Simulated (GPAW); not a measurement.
# A GW run on KF (Carobbiite) in GPAW, with inputs changed

Aim: change inputs of a GW run on KF (Carobbiite) and see what moves.

Program: GPAW 26.7.0. Level of theory: PBE and many-body steps on it, plane waves. Results are calculated unless marked as measured.

## (1) Set-up

It takes space group Fm-3m (No. 225, cubic). The conventional cell has a = 5.344 Å, b = 5.344 Å, c = 5.344 Å, α = 90.00°, β = 90.00°, γ = 90.00°. K has 6 F at 2.67 Å nearest. Nearest to F lie 6 K at 2.67 Å. Farther neighbours and most contacts between anions are not listed.

As a file:

```
K F
1.0
     0.00000    2.67185    2.67185
     2.67185    0.00000    2.67185
     2.67185    2.67185    0.00000
K F
1 1
Direct
  0.00000 0.00000 0.00000
  0.50000 0.50000 0.50000
```

The cell and positions come from the Crystallography Open Database and are kept as given unless a step says otherwise.

## (2) Base

This step: GPAW 26.7.0; G0W0 on PBE, plane waves, PAW.

Now the one-shot GW correction: screening in the RPA, then the self-energy of the levels asked for.

File run.py:

```python
import json
import numpy as np
from gpaw.mpi import world
from gpaw.response.g0w0 import G0W0

gw = G0W0('full.gpw',
    filename='gw',
    kpts=[0],
    bands=(6, 10),
    ecut=100,
    nbands=86,
    integrate_gamma='WS',
    mpa={'npoles': 4, 'wrange': [0, 40], 'varpi': 20.0, 'eta0': 0.01, 'eta_rest': 1.0, 'alpha': 1})
gw.calculate()
res = {mode: {k: v for k, v in r.items() if k != 'sigma_eskwn'}
       for mode, r in gw.all_results.items()}

if world.rank == 0:
    with open('result.json', 'w') as f:
        json.dump(res, f, default=lambda x: x.tolist())
```

Launch:

```bash
$ mpirun -n 4 gpaw python run.py
```

Numbers of over 12 decimals in the logs are rounded to 6 here.

What it wrote:

```text
Using integrator: PointIntegrator
FrequencyGridDescriptor(from 0.000+0.010j to 40.000+20.000j eV, 8 points)
Nonperiodic BCs:  [False False False]
Using integrator: PointIntegrator
FrequencyGridDescriptor(from 0.000+0.010j to 40.000+20.000j eV, 8 points)
Nonperiodic BCs:  [False False False]
  ___  _ _ _
 |   || | | |
 | | || | | |
 |__ ||_____|
 |___|

BZ k-points: Symmetries present (total): 48

  [... matrices ...]
216 k-points: 6 x 6 x 6 Monkhorst-Pack grid + [1/12,1/12,1/12]
16 k-points in the irreducible part of the Brillouin zone
       k-points in crystal coordinates                weights
   0:     0.00000000    0.00000000    0.00000000          1/216
   1:     0.16666667    0.16666667    0.00000000          6/216
   2:     0.16666667    0.16666667    0.16666667          8/216
   3:     0.33333333    0.16666667    0.16666667         12/216
   4:     0.33333333    0.33333333   -0.33333333         12/216
   5:     0.33333333    0.33333333    0.00000000          6/216
   6:     0.33333333    0.33333333    0.16666667         24/216
   7:     0.33333333    0.33333333    0.33333333          8/216
   8:     0.50000000    0.33333333   -0.33333333         24/216
   9:     0.50000000    0.33333333   -0.16666667         12/216
          ...
  15:     0.50000000    0.50000000    0.50000000          4/216

Distributing spins, k-points and bands (1 x 1 x 4) over 4 processes
Number of blocks: 1

Quasi particle states:
k-points (IBZ indices): [0]
Band range: (6, 10)
  [... matrices ...]
Computational parameters:
Plane wave cut-off: 100 eV
Number of bands: 86
Coulomb cutoff: None
Broadening: 0.1 eV

fxc modes: GW
Kernel: RPA
Using multipole approximation:
  Number of poles: 4
  Energy range: Re(E[-1]) = 1.470 Hartree
  Imaginary range: Im(E[-1]) = 0.735 Hartree
  Imaginary shift: Im(E[1]) = 0.037 Hartree
  Imaginary Origin shift: Im(E[0])= 0.000 Hartree
Summing all q:

Calculating screened Coulomb potential
No Coulomb truncation
FrequencyGridDescriptor(from 0.000+0.010j to 40.000+20.000j eV, 8 points)
Removing empty qpoint cache files...

Calculating chi0 body with:
    Ground state adapter containing:
    Number of spins: 1
    Number of kpoints: 216
    Number of irreducible kpoints: 16
    Number of completely occupied states: 8
    Number of partially occupied states: 8
    Occupied states memory: 1.6875 M / cpu

    Linear response parametrization:
    q_c: [1.3877787807814457e-17, 1.3877787807814457e-17, 1.3877787807814457e-17]
    Number of frequency points: 8
    Planewave cutoff: 100.0
    Number of bands: 86
    Number of planewaves: 65
    Broadening (eta): 1e-06
    comm.size: 4
    kncomm.size: 4
    blockcomm.size: 1

    Memory estimate of potentially large arrays:
        chi0_wGG: 0.515747 M / cpu
Integrating chi0 body.

Symmetries of q_c:
    Direct symmetries (Uq -> q): 48
    Indirect symmetries (TUq -> q): 0
In total 48 allowed symmetries.

  [... matrices ...]
16 groups of equivalent kpoints. 92.592593% reduction.

Integral kind: response function
Integrating chi0 head and wings.

Symmetries of q_c:
    Direct symmetries (Uq -> q): 48
    Indirect symmetries (TUq -> q): 0
In total 48 allowed symmetries.

  [... matrices ...]
16 groups of equivalent kpoints. 92.592593% reduction.

Integral kind: response function wings

Calculating chi0 body with:
    Ground state adapter containing:
    Number of spins: 1
    Number of kpoints: 216
    Number of irreducible kpoints: 16
    Number of completely occupied states: 8
    Number of partially occupied states: 8
[... the further q-points ...]

Results:
f:      Occupation numbers
eps:     KS-eigenvalues [eV]
vxc:     KS vxc [eV]
exx:     Exact exchange [eV]
sigma:   Self-energies [eV]
dsigma:  Self-energy derivatives
Z:       Renormalization factors
qp:      QP-energies [eV]

k-point 0 (0): (0.000, 0.000, 0.000)                GW
band       f     eps     vxc     exx   sigma  dsigma       Z      qp
                                                                   GW
   6   1.000  -0.351 -23.011 -30.632   4.870  -0.271   0.787  -2.516
   7   1.000  -0.351 -23.011 -30.632   4.870  -0.271   0.787  -2.516
   8   0.000   5.830  -8.812  -4.829  -2.800  -0.119   0.894   6.887
   9   0.000  10.304 -11.318  -5.387  -2.973  -0.136   0.880  12.908
```

Run time: 3.7 min. Hardware: 4 MPI ranks of Intel Xeon Platinum 8488C (Sapphire Rapids), shared host; peak memory 1.4 GiB.

This step gave:

```
G0W0 gap on the points computed              : 9.403 eV
least direct G0W0 gap on the computed points : 9.403 eV
Z at the valence top                         : 0.7868
Z at the conduction bottom                   : 0.8938
starting gap on the mesh                     : 6.182 eV
k of the valence top                         : 0, 0, 0
k of the conduction bottom                   : 0, 0, 0
```

The gap on the mesh goes from 6.18 eV to 9.40 eV, a correction of +3.22 eV.

## (3) Number of poles

run.py: that of step 2 with these lines changed.

```diff
@@ -12,3 +12,3 @@
     integrate_gamma='WS',
-    mpa={'npoles': 4, 'wrange': [0, 40], 'varpi': 20.0, 'eta0': 0.01, 'eta_rest': 1.0, 'alpha': 1})
+    mpa={'npoles': 8, 'wrange': [0, 30], 'varpi': 20.0, 'eta0': 0.01, 'eta_rest': 1.0, 'alpha': 1})
 gw.calculate()
```

Launch:

```bash
$ mpirun -n 4 gpaw python run.py
```

What it wrote:

```text
Using integrator: PointIntegrator
FrequencyGridDescriptor(from 0.000+0.010j to 30.000+20.000j eV, 16 points)
Nonperiodic BCs:  [False False False]
Using integrator: PointIntegrator
FrequencyGridDescriptor(from 0.000+0.010j to 30.000+20.000j eV, 16 points)
Nonperiodic BCs:  [False False False]
  ___  _ _ _
 |   || | | |
 | | || | | |
 |__ ||_____|
 |___|

BZ k-points: Symmetries present (total): 48

  [... matrices ...]
216 k-points: 6 x 6 x 6 Monkhorst-Pack grid + [1/12,1/12,1/12]
16 k-points in the irreducible part of the Brillouin zone
       k-points in crystal coordinates                weights
   0:     0.00000000    0.00000000    0.00000000          1/216
   1:     0.16666667    0.16666667    0.00000000          6/216
   2:     0.16666667    0.16666667    0.16666667          8/216
[...]
9:     0.50000000    0.33333333   -0.16666667         12/216
          ...
  15:     0.50000000    0.50000000    0.50000000          4/216

Distributing spins, k-points and bands (1 x 1 x 4) over 4 processes
Number of blocks: 1

Quasi particle states:
k-points (IBZ indices): [0]
Band range: (6, 10)
  [... matrices ...]
Computational parameters:
Plane wave cut-off: 100 eV
Number of bands: 86
Coulomb cutoff: None
Broadening: 0.1 eV

fxc modes: GW
Kernel: RPA
Using multipole approximation:
  Number of poles: 8
  Energy range: Re(E[-1]) = 1.102 Hartree
  Imaginary range: Im(E[-1]) = 0.735 Hartree
  Imaginary shift: Im(E[1]) = 0.037 Hartree
  Imaginary Origin shift: Im(E[0])= 0.000 Hartree
Summing all q:

Calculating screened Coulomb potential
No Coulomb truncation
FrequencyGridDescriptor(from 0.000+0.010j to 30.000+20.000j eV, 16 points)
Removing empty qpoint cache files...

Calculating chi0 body with:
    Ground state adapter containing:
    Number of spins: 1
    Number of kpoints: 216
    Number of irreducible kpoints: 16
    Number of completely occupied states: 8
    Number of partially occupied states: 8
    Occupied states memory: 1.6875 M / cpu

    Linear response parametrization:
    q_c: [1.3877787807814457e-17, 1.3877787807814457e-17, 1.3877787807814457e-17]
    Number of frequency points: 16
    Planewave cutoff: 100.0
    Number of bands: 86
    Number of planewaves: 65
    Broadening (eta): 1e-06
    comm.size: 4
    kncomm.size: 4
    blockcomm.size: 1

    Memory estimate of potentially large arrays:
        chi0_wGG: 1.031494140625 M / cpu
Integrating chi0 body.

Symmetries of q_c:
    Direct symmetries (Uq -> q): 48
    Indirect symmetries (TUq -> q): 0
In total 48 allowed symmetries.

  [... matrices ...]
16 groups of equivalent kpoints. 92.592593% reduction.

Integral kind: response function
Integrating chi0 head and wings.

Symmetries of q_c:
    Direct symmetries (Uq -> q): 48
    Indirect symmetries (TUq -> q): 0
In total 48 allowed symmetries.

  [... matrices ...]
16 groups of equivalent kpoints. 92.592593% reduction.

Integral kind: response function wings

Calculating chi0 body with:
    Ground state adapter containing:
    Number of spins: 1
    Number of kpoints: 216
    Number of irreducible kpoints: 16
    Number of completely occupied states: 8
    Number of partially occupied states: 8
[... the further q-points ...]

Results:
f:      Occupation numbers
eps:     KS-eigenvalues [eV]
vxc:     KS vxc [eV]
exx:     Exact exchange [eV]
sigma:   Self-energies [eV]
dsigma:  Self-energy derivatives
Z:       Renormalization factors
qp:      QP-energies [eV]

k-point 0 (0): (0.000, 0.000, 0.000)                GW
band       f     eps     vxc     exx   sigma  dsigma       Z      qp
                                                                   GW
   6   1.000  -0.351 -23.011 -30.632   4.835  -0.267   0.789  -2.550
   7   1.000  -0.351 -23.011 -30.632   4.835  -0.267   0.789  -2.550
   8   0.000   5.830  -8.812  -4.829  -2.801  -0.118   0.894   6.887
   9   0.000  10.304 -11.318  -5.387  -2.984  -0.133   0.883  12.905
```

The job ended after 4.1 min (4 MPI ranks; peak memory 1.4 GiB; 15 min of CPU time).

This step gave:

- G0W0 gap on the points computed: 9.437 eV
- least direct G0W0 gap on the computed points: 9.437 eV
- Z at the valence top: 0.7892
- Z at the conduction bottom: 0.8945
- starting gap on the mesh: 6.182 eV
- k of the valence top: 0, 0, 0
- k of the conduction bottom: 0, 0, 0

Against G0W0 in GPAW (6×6×6 mesh, 86 bands, screening to 100 eV, multipole), the gap moves by +0.034 eV.

## (4) Side by side

Times are wall times on 4 MPI ranks of Intel Xeon Platinum 8488C (Sapphire Rapids), shared host, good to a factor of about two.

```
            run   mesh  bands  screening cutoff (eV)  DFT gap (eV)  gap on the mesh (eV)  direct (eV)     time
           base  6×6×6     86                    100         6.182                 9.403        9.403  3.7 min
number of poles  6×6×6     86                    100         6.182                 9.437        9.437  4.1 min
```

## (5) Summary of results

```json
{
 "base": "9.403 eV",
 "number of poles": "9.437 eV",
 "known limits": "not at the basis limit"
}
```

Number of poles: +0.034 eV against base. Bands and cutoff are finite, so the gap is not at the basis limit. The miss can reach some tenths of an eV and take either sign; the mesh is an error of its own. These stock PAW sets were not made for GW. In the G0W0 runs levels were corrected at 1 k point alone, so a gap called «on the mesh» is the least over those, and an edge elsewhere would be missed.

[Paths, hosts, dates, memory and timing lines, banners, echoed tables and standing remarks are left out of the program output.]

[Logs are printed without paths, hosts, clocks, repeated set-up lines and the standing remarks that a program may print on its own settings, such as how far it seeks lower states.]

[Runs of the session that timed out or met a known fault of the program may be left out.]

[Hosts, paths, dates, database ids (printed as entryN), source tags and the programs' standing remarks are cut or masked in the printed files.]
